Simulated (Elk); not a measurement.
**Magnetic state of FeI2 from several starts**

Wanted: the moments of FeI2 and the energy of each order that was tried.

Program: Elk 11.2.3 (patched build). Level of theory: PBE; all-electron APW+lo, Dirac cores, scalar-relativistic bands. Results are calculated unless marked as measured.

The database entry behind the starting cell has ideal inner coordinates that were not refined, so it need not match the best structure at ambient conditions.

### 1. Starting point

Symmetry: P-3m1, No. 164, trigonal system. Conventional cell: a = 4.040 Å, b = 4.040 Å, c = 6.750 Å, α = 90.00°, β = 90.00°, γ = 120.00°. Fe has 6 I at 2.88 Å nearest. Nearest to I lie 3 Fe at 2.88 Å. Farther neighbours and most contacts between anions are not listed.

### 2. Start 1: ferro +

The parallel start comes first: it fits the smallest cell, keeps the most symmetry and shows whether parallel moments form.

The last three numbers of an atom's line are a seed field in its sphere. It points against the wanted moment and shrinks by the factor reducebf each loop.

elk.in reads:

```
tasks
  0

xctype
  20

reducebf
  0.6

epsengy
  1e-05

maxscl
  100

rgkmax
  7.0

nempty
  8

swidth
  0.003

lmaxi
  3

spinpol
  .true.

sppath
  './'

avec
  7.63449354349 0.00000000000 0.00000000000
  -3.81724677174 6.61166535371 0.00000000000
  0.00000000000 0.00000000000 12.75565134122

atoms
  2
  'Fe.in'
  1
  0.0000000000 0.0000000000 0.0000000000   0.000000 0.000000 -0.400000
  'I.in'
  2
  0.3333333333 0.6666666667 0.2500000000   0.000000 0.000000 0.000000
  0.6666666667 0.3333333333 0.7500000000   0.000000 0.000000 0.000000

ngridk
  6 6 6
```

On the command line:

```sh
> OMP_NUM_THREADS=4 elk
```

Numbers of over 12 decimals in the logs are rounded to 6 here.

What it wrote:

```text
Warning(init1): few empty states an atom for a second variation :    8.000000000
 they are its basis, with spin, DFT+U, afieldc (12 by default), in Hartree-Fock and RDMFT; 30 and more for pressures
Warning(gndstate): core states of species 2 leak from the muffin-tin :   0.1996370629E-03

--- INFO.OUT ---
┌─────────────────────────┐
│ Elk code version 11.2.3 │
└─────────────────────────┘

All units are atomic (Hartree, Bohr, etc.)

┌─────────────────────────────────────────────────┐
│ Ground-state run starting from atomic densities │
└─────────────────────────────────────────────────┘

Lattice vectors :
   7.634493543       0.000000000       0.000000000
  -3.817246772       6.611665354       0.000000000
   0.000000000       0.000000000       12.75565134

Reciprocal lattice vectors :
  0.8229996229      0.4751590538      -0.000000000
   0.000000000      0.9503181076       0.000000000
   0.000000000      -0.000000000      0.4925805150

Unit cell volume      :    643.8633959
Brillouin zone volume :   0.3852528580

Muffin-tin inner radius fraction :   0.1000000000E-01

Nuclei treated as point charges

Species : 1 (Fe)
 parameters loaded from : Fe.in
 name : iron
 nuclear charge    :   -26.00000000
 electronic charge :    26.00000000
 atomic mass :    101799.2075
 muffin-tin radius :    2.400000000
 number of radial points in muffin-tin :    993
 inner part over the whole radius :   0.9896234358E-02
 number on inner part of muffin-tin    :    700
 approximate nuclear radius :   0.7160107270E-04
 number of mesh points to nuclear radius :    332
 atomic positions (lattice), magnetic fields (Cartesian) :
  1 :   0.00000000  0.00000000  0.00000000    0.00000000  0.00000000 -0.40000000

Species : 2 (I)
 parameters loaded from : I.in
 name : iodine
 nuclear charge    :   -53.00000000
 electronic charge :    53.00000000
 atomic mass :    231332.6972
 muffin-tin radius :    2.600000000
 number of radial points in muffin-tin :   1193
 inner part over the whole radius :   0.9964907323E-02
 number on inner part of muffin-tin    :    851
 approximate nuclear radius :   0.9002358621E-04
 number of mesh points to nuclear radius :    431
 atomic positions (lattice), magnetic fields (Cartesian) :
  1 :   0.33333333 -0.33333333  0.25000000    0.00000000  0.00000000  0.00000000
  2 :  -0.33333333  0.33333333 -0.25000000    0.00000000  0.00000000  0.00000000

Total number of atoms per unit cell :    3
Total muffin-tin volume :    205.1501891
 ratio of muffin-tin to unit cell volume :   0.3186237801

Spin treatment :
 spin-polarised
 global magnetic field (Cartesian) :    0.000000000       0.000000000       0.000000000
 collinear magnetisation in z-direction

Number of Bravais lattice symmetries :   24
Number of crystal symmetries         :   12
Crystal has inversion symmetry
Real symmetric eigensolver will be used

k-point grid :      6     6     6
k-point offset :    0.000000000       0.000000000       0.000000000
k-point set is reduced with full crystal symmetry group
Total number of k-points :       34

Muffin-tin radius times maximum |G+k| :    7.000000000
 using average radius
Maximum |G+k| for APW functions       :    2.763157895
Maximum (1/2)|G+k|²                   :    3.817520776
Maximum |G| for potential and density :    12.00000000
Constant for pseudocharge density :    8
 order of it for each species :   15  15
 order of it for pair densities of each species (exact exchange by exxq0 0: 15) :    8  10
Radial integration step length :    1

G-vector grid sizes :     30    30    49
Number of G-vectors :    18739

Maximum angular momentum used for
 APW functions            :    8
 outer part of muffin-tin :    6
 inner part of muffin-tin :    3

Total nuclear charge    :   -132.0000000
Total core charge       :    82.00000000
Total valence charge    :    50.00000000
Total excess charge     :    0.000000000
Total electronic charge :    132.0000000

Effective Wigner radius, rₛ :    1.052067808

Number of empty states         :     24
Total number of valence states :    100
Total number of core states    :     82

Third-order local-orbitals added for an l without core states : T
Total number of local-orbitals :     53

Exchange-correlation functional :     20     0     0
 Perdew-Burke-Ernzerhof, Phys. Rev. Lett. 77, 3865 (1996)
 gradient requirement :    1
 generalised gradient approximation (GGA)

Smearing type :    3
 Fermi-Dirac
Smearing width :   0.3000000000E-02
Effective electronic temperature (K) :    947.3250744

Mixing type :    3
 Broyden mixing, J. Phys. A: Math. Gen. 17, L317 (1984)

Kohn-Sham potential initialised from atomic data

┌──────────────────────────────┐
│ Self-consistent loop started │
└──────────────────────────────┘

┌─────────────────┐
│ Loop number : 1 │
└─────────────────┘

Energies :
 Fermi                       :     0.88376516982721E-03
 sum of occupied eigenvalues :     -9433.7035826564
 electron kinetic            :      16383.904699827
 core electron kinetic       :      15861.762962774
 Coulomb                     :     -31475.629762532
 Coulomb potential           :     -25249.146097160
 nuclear-nuclear             :     -1419.2097654082
 electron-nuclear            :     -34888.111185989
 Hartree                     :      4831.6911888656
 Madelung                    :     -18851.056713952
 xc potential                :     -568.34927023783
 xc effective B-field        :    -0.90354141614401E-01
 external B-field            :      0.000000
 exchange                    :     -412.81585099015
 correlation                 :     -6.931863
 electron entropic           :    -0.57703094183814E-02
 total energy                :     -15511.478546520
 (external B-field energy excluded from total)

Density of states at Fermi energy :    208.6012075
 (states/Hartree/unit cell)

Estimated indirect band gap :   0.5605427593E-04
 from k-point 4 to k-point 25
Estimated direct band gap   :   0.1162300083E-02
 at k-point 34

Charges :
 core                        :    82.00000000
 valence                     :    50.00000000
 interstitial                :    5.479713471
 muffin-tins (core leakage)
  species : 1 (Fe)
   atom 1                    :    25.58392527     ( -0.2258117124E-06)
  species : 2 (I)
   atom 1                    :    50.46818063     (  0.2019557180E-03)
   atom 2                    :    50.46818063     (  0.2019557180E-03)
 total in muffin-tins        :    126.5202865
 total calculated charge     :    131.9991383
 total charge                :    132.0000000
 error                       :   0.8617203610E-03

Moments :
 interstitial                :   0.1116842184
 muffin-tins
  species : 1 (Fe)
   atom 1                    :    2.185872195
  species : 2 (I)
   atom 1                    :   0.7697059478E-01
   atom 2                    :   0.7697059478E-01
 total in muffin-tins        :    2.339813385
 total moment                :    2.451497603

┌─────────────────┐
│ Loop number : 2 │
└─────────────────┘

Energies :
 Fermi                       :     0.57353873567237E-02
 sum of occupied eigenvalues :     -9433.5118304335
 electron kinetic            :      16383.643569093
 core electron kinetic       :      15861.833140595
 Coulomb                     :     -31474.985769717
 Coulomb potential           :     -25250.360195327
 nuclear-nuclear             :     -1419.2097654082
 electron-nuclear            :     -34885.572373653
 Hartree                     :      4829.7963693439
 Madelung                    :     -18849.805672054
 xc potential                :     -566.66700389267
 xc effective B-field        :    -0.111227
 external B-field            :      0.000000
 exchange                    :     -412.69284367991
 correlation                 :     -6.928606
 electron entropic           :    -0.57131945276315E-02
 total energy                :     -15510.969363346
 (external B-field energy excluded from total)

Density of states at Fermi energy :    206.2227719
 (states/Hartree/unit cell)

Estimated indirect band gap :   0.4742366078E-03
 from k-point 26 to k-point 25
Estimated direct band gap   :   0.7473570107E-03
 at k-point 25

Charges :
 core                        :    82.00000000
 valence                     :    50.00000000
 interstitial                :    5.533006929
 muffin-tins (core leakage)
  species : 1 (Fe)
   atom 1                    :    25.36866079     ( -0.2258117924E-06)
  species : 2 (I)
   atom 1                    :    50.54916614     (  0.2017774902E-03)
   atom 2                    :    50.54916614     (  0.2017774902E-03)
 total in muffin-tins        :    126.4669931
 total calculated charge     :    131.9991341
 total charge                :    132.0000000
 error                       :   0.8658640778E-03

Moments :
 interstitial                :   0.1483860249
 muffin-tins
  species : 1 (Fe)
   atom 1                    :    2.428705916
  species : 2 (I)
   atom 1                    :   0.1044444177
   atom 2                    :   0.1044444177
 total in muffin-tins        :    2.637594751
 total moment                :    2.785980776

RMS change in Kohn-Sham potential (target) :    3.569085888     (  0.1000000000E-05)
Absolute change in total energy (target)   :   0.5091831743     (  0.1000000000E-04)

[... loops 3 to 21 left out ...]

┌──────────────────┐
│ Loop number : 22 │
└──────────────────┘

Energies :
 Fermi                       :     0.146940
 sum of occupied eigenvalues :     -9418.1238479575
 electron kinetic            :      16380.876057812
 core electron kinetic       :      15861.139122322
 Coulomb                     :     -31472.545704030
 Coulomb potential           :     -25252.084209446
 nuclear-nuclear             :     -1419.2097654082
 electron-nuclear            :     -34878.606775654
 Hartree                     :      4825.2708370313
 Madelung                    :     -18846.503599307
 xc potential                :     -546.68800494928
 xc effective B-field        :    -0.227691
 external B-field            :      0.000000
 exchange                    :     -412.34387045572
 correlation                 :     -6.914113
 electron entropic           :    -0.27642056694957E-02
 total energy                :     -15510.930393682
 (external B-field energy excluded from total)

Density of states at Fermi energy :    96.82796027
 (states/Hartree/unit cell)

Estimated indirect band gap :   0.3562767077E-03
 from k-point 29 to k-point 2
Estimated direct band gap   :   0.4241832682E-02
 at k-point 32

Charges :
 core                        :    82.00000000
 valence                     :    50.00000000
 interstitial                :    5.599514248
 muffin-tins (core leakage)
  species : 1 (Fe)
   atom 1                    :    24.54518101     ( -0.2258116858E-06)
  species : 2 (I)
   atom 1                    :    50.92765237     (  0.1996370623E-03)
   atom 2                    :    50.92765237     (  0.1996370623E-03)
 total in muffin-tins        :    126.4004858
 total calculated charge     :    131.9991900
 total charge                :    132.0000000
 error                       :   0.8099544139E-03

Moments :
 interstitial                :   0.2402419846
 muffin-tins
  species : 1 (Fe)
   atom 1                    :    3.423202278
  species : 2 (I)
   atom 1                    :   0.1674700639
   atom 2                    :   0.1674700639
 total in muffin-tins        :    3.758142406
 total moment                :    3.998384390

RMS change in Kohn-Sham potential (target) :   0.5980070654E-07 (  0.1000000000E-05)
Absolute change in total energy (target)   :   0.1261165380E-05 (  0.1000000000E-04)

Convergence targets achieved

┌──────────────────┐
│ Loop number : 23 │
└──────────────────┘

Energies :
 Fermi                       :     0.146940
 sum of occupied eigenvalues :     -9418.1238468047
 electron kinetic            :      16380.876056758
 core electron kinetic       :      15861.139121664
 Coulomb                     :     -31472.545702719
 Coulomb potential           :     -25252.084208791
 nuclear-nuclear             :     -1419.2097654082
 electron-nuclear            :     -34878.606773606
 Hartree                     :      4825.2708362951
 Madelung                    :     -18846.503598324
 xc potential                :     -546.68800347198
 xc effective B-field        :    -0.227691
 external B-field            :      0.000000
 exchange                    :     -412.34387041233
 correlation                 :     -6.914113
 electron entropic           :    -0.27642049773195E-02
 total energy                :     -15510.930393379
 (external B-field energy excluded from total)

Density of states at Fermi energy :    96.82794384
 (states/Hartree/unit cell)

Estimated indirect band gap :   0.3562792243E-03
 from k-point 29 to k-point 2
Estimated direct band gap   :   0.4241835554E-02
 at k-point 32

Charges :
 core                        :    82.00000000
 valence                     :    50.00000000
 interstitial                :    5.599514222
 muffin-tins (core leakage)
  species : 1 (Fe)
   atom 1                    :    24.54518096     ( -0.2258116876E-06)
  species : 2 (I)
   atom 1                    :    50.92765241     (  0.1996370629E-03)
   atom 2                    :    50.92765241     (  0.1996370629E-03)
 total in muffin-tins        :    126.4004858
 total calculated charge     :    131.9991900
 total charge                :    132.0000000
 error                       :   0.8099543075E-03

Moments :
 interstitial                :   0.2402420121
 muffin-tins
  species : 1 (Fe)
   atom 1                    :    3.423202223
  species : 2 (I)
   atom 1                    :   0.1674700601
   atom 2                    :   0.1674700601
 total in muffin-tins        :    3.758142344
 total moment                :    3.998384356

┌──────────────────────────────┐
│ Self-consistent loop stopped │
└──────────────────────────────┘

Warning : core states of species 2 leak from the muffin-tin :   0.1996370629E-03

Wrote STATE.OUT
```

Elapsed: 97 s, on 4 threads of Arm Neoverse V2, shared host; peak memory 0.45 GiB; 6.1 min of CPU time.

Spin moment in the muffin-tin sphere by atom:

```tsv
atom	spin moment in the muffin-tin sphere (μB)
Fe1	3.42
I2	0.17
I3	0.17
```

Read from the output:

```yaml
density_of_states_at_the_fermi_level: 3.558 states/eV/cell
moment_between_the_spheres: 0.2402 μB
magnetization: 3.998 μB
final_state: ferromagnetic
```

After 23 cycles the largest moment stands at 3.42 μB.

(Continued in part 2 of 3.)

[Logs and program files are shortened in this print: banners, set-up blocks, solver, clock and traceback lines can be left out without a mark of their own.]

[Logs are printed without paths, hosts, clocks, repeated set-up lines and the standing remarks that a program may print on its own settings, such as how far it seeks lower states.]

[Hosts, paths, dates, database ids (printed as entryN), source tags and the programs' standing remarks are cut or masked in the printed files.]

[Where a cell is said to come from a database of computed structures, the database is the Materials Project.]
